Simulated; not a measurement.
**CuAgO2: parallel and opposed starts**

Wanted: the moments of CuAgO2 and the energy of each order that was tried.

Main program and level: unnamed code; PBEsol with U = 6 eV on Cu d; plane-wave spin-polarised DFT, collinear, default PAW files, self-consistent single point.

**1. The starting structure**

The structure is orthorhombic, space group Pmmm (No. 47). Conventional cell: a = 2.816 Å, b = 3.354 Å, c = 5.404 Å, α = 90.00°, β = 90.00°, γ = 90.00°. Cu has 4 O at 1.88 Å nearest. Nearest to Ag lie 4 O at 2.23 Å. Nearest to O lie 2 Cu at 1.88 Å and 2 Ag at 2.23 Å. Farther neighbours and most contacts between anions are not listed.

**2. Run 1 (ferro +)**

The density is converged from the given moments; the state reached depends on that start.

All moments start parallel, the simplest order.

Input file input.yaml:

```yaml
crystal:
  lattice:
    - [2.81644281, 0.0, 0.0]
    - [0.0, 3.35389257, 0.0]
    - [0.0, 0.0, 5.40417723]
  atoms:
    - { symbol: Cu, position: [0.5, 0.5, 0.5], spin: 1.0 }
    - { symbol: Ag, position: [0.0, 0.0, 0.0] }
    - { symbol: O, position: [0.0, 0.5, 0.27084978] }
    - { symbol: O, position: [0.0, 0.5, 0.72915022] }
magnetization:
  spin_polarized: true
kpoints:
  mp_grid: { grid: [12, 10, 6] }
hamiltonian:
  xc: pbesol
  hubbard: { sites: [{ species: Cu, l: d, u_eff: 6.0 }] }
scf:
  occupations: { method: fermi_dirac, width: 0.1 }
checkpoint:
  write: ground.run
  compress: false
  write_wavefunctions: false
  write_every: 100000
```

Started as:

```console
dft run input.yaml --threads 2 --pin off --max-ram 5120MiB --backend cpu --events-out ev --progress --plain --runs-dir out
```

Numbers of over 12 decimals in the logs are rounded to 6 here.

Log:

```text
Cu: projections on atomic orbitals take those of the free atom [Ne] 3s2 3p6 3d10 4s1, of charge +0.00 (hamiltonian.pseudopotentials.projection_atoms); the dataset's partial waves leave at most 2.0e-6 of an orbital's norm unspanned inside its sphere
Ag: projections on atomic orbitals take those of the free atom [Ar 3d10] 4s2 4p6 4d10 5s1, of charge +0.00 (hamiltonian.pseudopotentials.projection_atoms); the dataset's partial waves leave at most 1.2e-5 of an orbital's norm unspanned inside its sphere
O: projections on atomic orbitals take those of the free atom [He] 2s2 2p4, of charge +0.00 (hamiltonian.pseudopotentials.projection_atoms); the dataset's partial waves leave at most 1.9e-8 of an orbital's norm unspanned inside its sphere
Engine: dft, aarch64-unknown-linux-gnu
Pseudopotentials: kind: paw
Pseudopotential: Cu, paw, valence charge 19, recommended cutoff 420 eV (normal), Cu.paw
Pseudopotential: Ag, paw, valence charge 19, recommended cutoff 420 eV (normal), Ag.paw
Pseudopotential: O, paw, valence charge 6, recommended cutoff 420 eV (normal), O.paw
Functional definition: PBEsol
  exchange = pbesol_x
  correlation = pbesol_c
Crystal: 4 atoms, lattice volume = 51.048 Å³
Basis set: ecut = 420 eV, 1017 PW (Γ)
Bands: 31, of which v1, the nominal top of the filled ones, is band 25 counted from 1 (24 counted from 0)
Symmetry: 8 space group operations
Space group: Pmmm (ITA 47), of the structure as read, at distance tolerance 3.7e-5 Å
Magnetic group: BNS 47.249 (UNI 347), of the structure as read, at distance tolerance 3.7e-5 Å
k-points: 168 of 720
Non-local potential: Cu, projectors of the file, l = 0: 3, l = 1: 2, l = 2: 3, l = 3: 1
Non-local potential: Ag, projectors of the file, l = 0: 3, l = 1: 2, l = 2: 2, l = 3: 1
Non-local potential: O, projectors of the file, l = 0: 2, l = 1: 2, l = 2: 1
PAW form: soft (Blöchl's): semilocal exchange-correlation on the pseudo side does not see the compensation charge
PAW frozen core: Cu, regenerated for the run's functional, and the local potential with it (the file was generated under x = pbe(κ = 0.804, μ = 0.219515), c = pbe(β = 0.066725))
PAW frozen core: Ag, regenerated for the run's functional, and the local potential with it (the file was generated under x = pbe(κ = 0.804, μ = 0.219515), c = pbe(β = 0.066725))
PAW frozen core: O, regenerated for the run's functional, and the local potential with it (the file was generated under x = pbe(κ = 0.804, μ = 0.219515), c = pbe(β = 0.066725))
PAW one-centre angular grid: Cu, 590 points (default); XC on 64 Gauss nodes
PAW one-centre angular grid: Ag, 590 points (default); XC on 64 Gauss nodes
PAW one-centre angular grid: O, 110 points (default); XC on 64 Gauss nodes
Initial density: superposition of atomic densities (chi_scale 0.1, normalization cell, long waves kept (reshape's long-wave potential 0.09 eV rms))
Starting moments: Σ|m| = 1 μB on 1 of 4 sites
Initial wavefunctions: pseudopotential atomic-orbital guess
Functional: x = pbesol(κ = 0.804, μ = 0.123457), c = pbesol(β = 0.046)
SCF iter   1: F=—  HF=-15227.508624 eV  |F-HF|=—  |Δ(HF+E_count)|=         —  Δρ=7.11e-2 (↑7.11e-2 ↓5.80e-2)  dr2=2.27e0  dr2_m=1.26e0  M=0.263 μB ∫|m|=0.306 μB  β_m=0.30  ethr=3.10e-3  ⟨swp⟩=5.3  Hψ=36282  notcnv=0
preconditioner: auto → Kerker (q_TF=auto, 2.719 Å⁻¹)  [metal: Δε(μ)=0.009 eV  Ē_g=12.523 eV  σ=0.100 eV  W_gap=0.02  n_scr=16 (ndim 8)  ℏωp=30.3 eV  f_vac=0.038  D(μ)=1.61/eV (n_scr^D=12)]
spin=Collinear: Kerker preconditioning applied to the charge; magnetization (m = ρ↑ − ρ↓) channel mixes plain (no charge-response kernel on spin).
SCF iter   2: F=—  HF=-15227.421924 eV  |F-HF|=—  |Δ(HF+E_count)|=   8.67e-2  Δρ=4.89e-2 (↑4.89e-2 ↓3.32e-2)  dr2=6.48e-1  dr2_m=5.93e-1  M=0.279 μB ∫|m|=0.324 μB  β_m=0.30  ethr=3.10e-3  ⟨swp⟩=2.0  Hψ=14582  notcnv=0  defer=277
SCF iter   3: F=—  HF=-15227.548709 eV  |F-HF|=—  |Δ(HF+E_count)|=   1.27e-1  Δρ=2.79e-2 (↑2.79e-2 ↓2.36e-2)  dr2=9.50e-2  dr2_m=2.76e-1  M=0.306 μB ∫|m|=0.359 μB  β_m=0.30  ethr=1.30e-3  ⟨swp⟩=2.8  Hψ=16366  notcnv=0  defer=280
SCF iter   4: F=—  HF=-15227.628715 eV  |F-HF|=—  |Δ(HF+E_count)|=   8.00e-2  Δρ=2.47e-2 (↑2.47e-2 ↓1.10e-2)  dr2=1.99e-1  dr2_m=1.21e-1  M=0.306 μB ∫|m|=0.366 μB  β_m=0.30  ethr=1.90e-4  ⟨swp⟩=2.3  Hψ=18559  notcnv=0  defer=286
SCF iter   5: F=—  HF=-15227.644325 eV  |F-HF|=—  |Δ(HF+E_count)|=   1.56e-2  Δρ=1.18e-2 (↑1.18e-2 ↓1.15e-2)  dr2=2.33e-2  dr2_m=5.98e-2  M=0.319 μB ∫|m|=0.380 μB  β_m=0.30  ethr=1.90e-4  ⟨swp⟩=2.5  Hψ=17627  notcnv=0  defer=286
SCF iter   6: F=—  HF=-15227.663466 eV  |F-HF|=—  |Δ(HF+E_count)|=   1.91e-2  Δρ=8.26e-3 (↑8.26e-3 ↓6.54e-3)  dr2=1.70e-2  dr2_m=2.44e-2  M=0.330 μB ∫|m|=0.398 μB  β_m=0.30  ethr=4.66e-5  ⟨swp⟩=1.2  Hψ=12729  notcnv=0  defer=282
SCF iter   7: F=—  HF=-15227.678307 eV  |F-HF|=—  |Δ(HF+E_count)|=   1.48e-2  Δρ=9.60e-3 (↑2.65e-3 ↓9.60e-3)  dr2=2.72e-2  dr2_m=1.48e-2  M=0.335 μB ∫|m|=0.404 μB  β_m=0.30  ethr=3.40e-5  ⟨swp⟩=2.0  Hψ=17172  notcnv=0  defer=282
SCF iter   8: F=—  HF=-15227.678935 eV  |F-HF|=—  |Δ(HF+E_count)|=   6.28e-4  Δρ=4.70e-3 (↑2.26e-3 ↓4.70e-3)  dr2=4.71e-3  dr2_m=5.07e-3  M=0.342 μB ∫|m|=0.416 μB  β_m=1.00  ethr=3.40e-5  ⟨swp⟩=1.0  Hψ=12364  notcnv=0  defer=280
SCF iter   9: F=—  HF=-15227.681308 eV  |F-HF|=—  |Δ(HF+E_count)|=   2.37e-3  Δρ=2.43e-3 (↑4.92e-4 ↓2.43e-3)  dr2=2.60e-3  dr2_m=6.01e-4  M=0.351 μB ∫|m|=0.435 μB  β_m=1.00  ethr=9.42e-6  ⟨swp⟩=2.0  Hψ=13661  notcnv=0  defer=280
SCF iter  10: F=—  HF=-15227.684811 eV  |F-HF|=—  |Δ(HF+E_count)|=   3.50e-3  Δρ=2.55e-3 (↑8.38e-4 ↓2.55e-3)  dr2=4.25e-3  dr2_m=3.76e-4  M=0.359 μB ∫|m|=0.449 μB  β_m=1.00  ethr=5.21e-6  ⟨swp⟩=1.0  Hψ=10179  notcnv=0  defer=280
[...]
spin-set hold released at iteration 15 (site moments' squared step at or under half its running peak, from the soft ceiling on): the magnetisation degrees of freedom join the quasi-Newton model from the next iteration; the mixer history was flushed
[...]
SCF iter  21: F=—  HF=-15227.698225 eV  |F-HF|=—  |Δ(HF+E_count)|=   2.32e-4  Δρ=1.04e-3 (↑4.07e-4 ↓1.04e-3)  dr2=2.23e-4  dr2_m=2.16e-4  M=0.475 μB ∫|m|=0.630 μB  β_m=0.94  ethr=9.08e-8  ⟨swp⟩=2.9  Hψ=22024  notcnv=0  defer=280
SCF iter  22: F=—  HF=-15227.698541 eV  |F-HF|=—  |Δ(HF+E_count)|=   3.16e-4  Δρ=1.88e-4 (↑1.88e-4 ↓1.25e-4)  dr2=2.08e-5  dr2_m=8.54e-6  M=0.464 μB ∫|m|=0.613 μB  β_m=0.90  ethr=9.08e-8  ⟨swp⟩=2.0  Hψ=19988  notcnv=0  defer=278
SCF iter  23: F=—  HF=-15227.698551 eV  |F-HF|=—  |Δ(HF+E_count)|=   1.01e-5  Δρ=1.84e-4 (↑4.22e-5 ↓1.84e-4)  dr2=2.53e-5  dr2_m=2.67e-6  M=0.461 μB ∫|m|=0.608 μB  β_m=0.87  ethr=4.15e-8  ⟨swp⟩=2.0  Hψ=17490  notcnv=0  defer=279
SCF iter  24: F=—  HF=-15227.698546 eV  |F-HF|=—  |Δ(HF+E_count)|=   4.88e-6  Δρ=1.07e-4 (↑6.05e-5 ↓1.07e-4)  dr2=4.52e-6  dr2_m=3.07e-6  M=0.461 μB ∫|m|=0.607 μB  β_m=0.87  ethr=4.15e-8  ⟨swp⟩=1.6  Hψ=11358  notcnv=0  defer=279
SCF iter  25: F=—  HF=-15227.698549 eV  |F-HF|=—  |Δ(HF+E_count)|=   3.46e-6  Δρ=2.83e-5 (↑2.83e-5 ↓2.52e-5)  dr2=1.81e-6  dr2_m=7.66e-9  M=0.462 μB ∫|m|=0.609 μB  β_m=0.77  ethr=9.03e-9  ⟨swp⟩=2.0  Hψ=15053  notcnv=0  defer=279
iter 26 did not close the SCF: its close was put off for a magnetic moment that had not settled (scf_convergence_deferred on its scf_iter line)
SCF iter  26: F=-15227.698549 eV  HF=-15227.698549 eV  |F-HF|=4.15e-9  |Δ(HF+E_count)|=   2.20e-7  Δρ=7.39e-6 (↑7.39e-6 ↓5.23e-6)  dr2=5.50e-8  dr2_m=1.22e-8  M=0.462 μB ∫|m|=0.609 μB  β_m=0.89  ethr=2.00e-10  ⟨swp⟩=1.6  Hψ=28371  notcnv=0
iter 27 did not close the SCF: its close was put off for a magnetic moment that had not settled (scf_convergence_deferred on its scf_iter line)
SCF iter  27: F=-15227.698549 eV  HF=-15227.698549 eV  |F-HF|=5.20e-10  |Δ(HF+E_count)|=   1.01e-8  Δρ=4.13e-6 (↑1.84e-6 ↓4.13e-6)  dr2=7.62e-9  dr2_m=3.23e-9  M=0.462 μB ∫|m|=0.609 μB  β_m=0.94  ethr=1.10e-10  ⟨swp⟩=1.0  Hψ=26857  notcnv=0
SCF iter  28: F=-15227.698549 eV  HF=-15227.698549 eV  |F-HF|=4.86e-10  |Δ(HF+E_count)|=   5.82e-9  Δρ=1.14e-6 (↑1.14e-6 ↓6.49e-7)  dr2=1.13e-9  dr2_m=1.68e-10  M=0.462 μB ∫|m|=0.609 μB  ethr=1.52e-11  ⟨swp⟩=1.0  Hψ=27853  notcnv=0
SCF 1 converged in 28 iterations: F = -15227.698549 eV  dr2 = 1.13e-9
  greatest PAW one-centre occupation: 1.001 electrons in one spin orbital (limit 2), on the Ag atom at site 1 (counted from 0), in its partial waves of l = 0
SCF converged after 28 iterations
Magnetization: 0.4617 μB (25.2309 up, 24.7691 down)
Absolute magnetization: 0.6025 μB (∫|ρ↑−ρ↓|, with the PAW one-centre terms)
Spin contamination: 0.1250 ħ² per cell (⟨S²⟩ above its minimum at these occupations)
Per-site moments (μB) at R_I (Å): [(0.397949, 0.773550), (-0.040977, 0.918183), (0.038359, 0.773550), (0.038359, 0.773550)]
Free energy (F): -15227.698549 eV
Harris-Foulkes:  -15227.698549 eV  (|F-HF|=4.86e-10)
Internal energy: -15227.643049 eV  (E = F + TS)
E sigma→0 (E₀):  -15227.670799 eV
Entropy (-TS):   -0.055500 eV (-13.875 meV/atom)
Fermi energy:    10.464039 eV
--- Per-component energies (eV) ---
  E_band       = -824.820002
  E_kinetic    = 1168.414940
  E_local      = -8285.629330  (includes V_loc(G=0)·N_el)
  E_nonlocal   = 571.692962
  E_hartree    = 3601.078146
  E_xc         = -414.648566
  E_vxc        = -531.757940  (∫ρ·V_xc dr)
  E_hubbard    = 1.234620  (on-site DFT+U / exact-exchange correction)
  E_vhub       = -25.619251  (the Hubbard potential's part of the band-sum identity)
  E_paw        = -5761.414067  (= ΣΔE_a)
  E_vpaw       = -924.081696  (= ΣTr[D̂ρ^β])
  E_aug_tail   = 0.005080  (compensation charges beyond the density's cutoff)
  E_ewald      = -6108.976353
  E_core_change = 0.599517  (= ΣΔE_core)
  E_smearing   = -0.055500  (= −TS)
  E_closure    = 0.000000  (closes the sum)
  Σ components = -15227.698549   (vs F -15227.698549, Δ=0.00e0)
Occupation matrices written to <dir>
```

Elapsed: 28 s, on 2 threads of Arm Neoverse V2, shared host; peak memory 0.69 GiB; 53 s of CPU time.

Reading the cycles: dr2 is the Hartree energy of the density residual (eV), the measure of convergence; HF is the Harris–Foulkes estimate of the energy, which meets the free energy F at convergence.

Site moment by atom:

```csv
atom,site moment (μB)
Cu1,0.398
Ag2,-0.041
O3,0.038
O4,0.038
```

The run ends ferromagnetic, with moments up to 0.398 μB.

**3. Order 2, typed as antiferro q=(1/2,1/2,1/2) +−**

Wavevectors q are in fractions of the reciprocal vectors of the first cell as typed.

Now an order with opposed moments, at the same cutoff and smearing.

The shells start from the occupation matrices of the lowest run so far, in the hope that the orders share one orbital state.

The cell is doubled to 8 atoms to hold this order.

Input file input.yaml:

```yaml
crystal:
  lattice:
    - [5.63288562, 0.0, 0.0]
    - [2.81644281, 3.35389257, 0.0]
    - [2.81644281, 0.0, 5.40417723]
  atoms:
    - { symbol: Cu, position: [0.75, 0.5, 0.5], spin: 1.0 }
    - { symbol: Cu, position: [0.25, 0.5, 0.5], spin: -1.0 }
    - { symbol: Ag, position: [0.0, 0.0, 0.0] }
    - { symbol: Ag, position: [0.5, 0.0, 0.0] }
    - { symbol: O, position: [0.61457511, 0.5, 0.27084978] }
    - { symbol: O, position: [0.11457511, 0.5, 0.27084978] }
    - { symbol: O, position: [0.38542489, 0.5, 0.72915022] }
    - { symbol: O, position: [0.88542489, 0.5, 0.72915022] }
magnetization:
  spin_polarized: true
kpoints:
  mp_grid: { grid: [9, 9, 9] }
hamiltonian:
  xc: pbesol
  hubbard:
    occupation_matrices:
      a0_more:
        matrix:
          - [0.9935, 0.0, 0.0, -0.0066, 0.0]
          - [0.0, 0.9055, 0.0, 0.0, 0.0]
          - [0.0, 0.0, 0.9947, 0.0, 0.0]
          - [-0.0066, 0.0, 0.0, 0.9804, 0.0]
          - [0.0, 0.0, 0.0, 0.0, 0.9933]
      a0_less:
        matrix:
          - [0.9932, 0.0, 0.0, -0.0074, 0.0]
          - [0.0, 0.5358, 0.0, 0.0, 0.0]
          - [0.0, 0.0, 0.9945, 0.0, 0.0]
          - [-0.0074, 0.0, 0.0, 0.9788, 0.0]
          - [0.0, 0.0, 0.0, 0.0, 0.9931]
    sites:
      - { site: 0, l: d, u_eff: 6.0, starting_ns: [{ spin: up, occupation_matrix: a0_more }, { spin: down, occupation_matrix: a0_less }] }
      - { site: 1, l: d, u_eff: 6.0, starting_ns: [{ spin: up, occupation_matrix: a0_less }, { spin: down, occupation_matrix: a0_more }] }
scf:
  occupations: { method: fermi_dirac, width: 0.1 }
  lower_state_search: "off"
checkpoint:
  write: ground.run
  compress: false
  write_wavefunctions: false
  write_every: 100000
```

Log:

```text
[...]
Crystal: 8 atoms, lattice volume = 102.096 Å³
Basis set: ecut = 420 eV, 2025 PW (Γ)
Bands: 62, of which v1, the nominal top of the filled ones, is band 50 counted from 1 (49 counted from 0)
Symmetry: 8 space group operations
[...]
k-points: 125 of 729
[...]
Starting moments: Σ|m| = 2 μB on 2 of 8 sites
Starting magnetic order: antiferromagnet; a translation exchanges its spin sublattices: spin-degenerate at every k-point
[...]
SCF iter   1: F=—  HF=-30455.873319 eV  |F-HF|=—  |Δ(HF+E_count)|=         —  Δρ=6.20e-2 (↑6.20e-2 ↓6.20e-2)  dr2=6.48e0  dr2_m=1.57e0  M=0.000 μB ∫|m|=0.922 μB  β_m=0.30  ethr=3.10e-3  ⟨swp⟩=5.1  Hψ=25180  notcnv=0  defer=141
[...]
SCF iter   8: F=—  HF=-30455.375911 eV  |F-HF|=—  |Δ(HF+E_count)|=   1.46e-3  Δρ=9.40e-4 (↑9.40e-4 ↓9.40e-4)  dr2=3.06e-3  dr2_m=1.35e-4  M=0.000 μB ∫|m|=1.016 μB  β_m=0.30  ethr=9.49e-6  ⟨swp⟩=1.7  Hψ=11478  notcnv=0  defer=596
[...]
spin-set hold released at iteration 8 (site moments contracting): the magnetisation degrees of freedom join the quasi-Newton model from the next iteration; the mixer history was flushed
SCF iter   9: F=—  HF=-30455.378036 eV  |F-HF|=—  |Δ(HF+E_count)|=   2.12e-3  Δρ=7.08e-4 (↑7.08e-4 ↓7.08e-4)  dr2=1.82e-3  dr2_m=1.27e-4  M=0.000 μB ∫|m|=1.014 μB  β_m=0.65  ethr=3.06e-6  ⟨swp⟩=1.1  Hψ=7197  notcnv=0  defer=592
[...]
SCF iter  19: F=-30455.381050 eV  HF=-30455.381050 eV  |F-HF|=1.70e-8  |Δ(HF+E_count)|=   1.10e-8  Δρ=2.15e-6 (↑2.15e-6 ↓2.15e-6)  dr2=1.73e-8  dr2_m=3.69e-10  M=0.000 μB ∫|m|=1.001 μB  ethr=9.61e-11  ⟨swp⟩=1.0  Hψ=19134  notcnv=0
SCF 1 converged in 19 iterations: F = -30455.381050 eV  dr2 = 1.73e-8
[...]
SCF converged after 19 iterations
Magnetization: 0.0000 μB (50.0000 up, 50.0000 down)
Absolute magnetization: 0.9911 μB (∫|ρ↑−ρ↓|, with the PAW one-centre terms)
[...]
Per-site moments (μB) at R_I (Å): [(0.375042, 0.773550), (-0.375042, 0.773550), (-5.910262550663012e-17, 0.918183), (5.910262550663006e-17, 0.918183), (-1.2222063699251644e-17, 0.773550), (6.090550030478396e-18, 0.773550), (-1.18590861448142e-17, 0.773550), (1.9211487326743957e-17, 0.773550)]
Free energy (F): -30455.381050 eV
[...]
Internal energy: -30455.251496 eV  (E = F + TS)
E sigma→0 (E₀):  -30455.316273 eV
Entropy (-TS):   -0.129554 eV (-16.194 meV/atom)
Fermi energy:    10.424864 eV
[...]
--- Specified on-site occupations, and those of the state reported ---
  electrons in the specified blocks: 18.7256 specified, 18.7504 found
  site 1 (l=d) ↑: largest change of an orbital's occupation 0.0189; electrons 4.4954 specified, 4.5131 found; spectral distance 0.0189
  site 0 (l=d) ↓: largest change of an orbital's occupation 0.0189; electrons 4.4954 specified, 4.5131 found; spectral distance 0.0189
[...]
Occupation matrices written to <dir>
```

Wall time 36 s (2 threads); peak memory 1.3 GiB; 72 s of CPU time.

Site moment by atom:

```csv
atom,site moment (μB)
Cu1,0.375
Cu2,-0.375
Ag3,0.000
Ag4,0.000
O5,0.000
O6,0.000
O7,0.000
O8,0.000
```

The run ends antiferromagnetic, with moments up to 0.375 μB, 2.01 meV an atom above the first run in free energy.

[end of part 1 of 2]

[Logs and program files are shortened in this print: banners, set-up blocks, solver, clock and traceback lines can be left out without a mark of their own.]

[Logs are printed without paths, hosts, clocks, repeated set-up lines and the standing remarks that a program may print on its own settings, such as how far it seeks lower states.]

[Hosts, paths, dates, database ids (printed as entryN), source tags and the programs' standing remarks are cut or masked in the printed files.]

[Where a cell is said to come from a database of computed structures, the database is the Materials Project.]
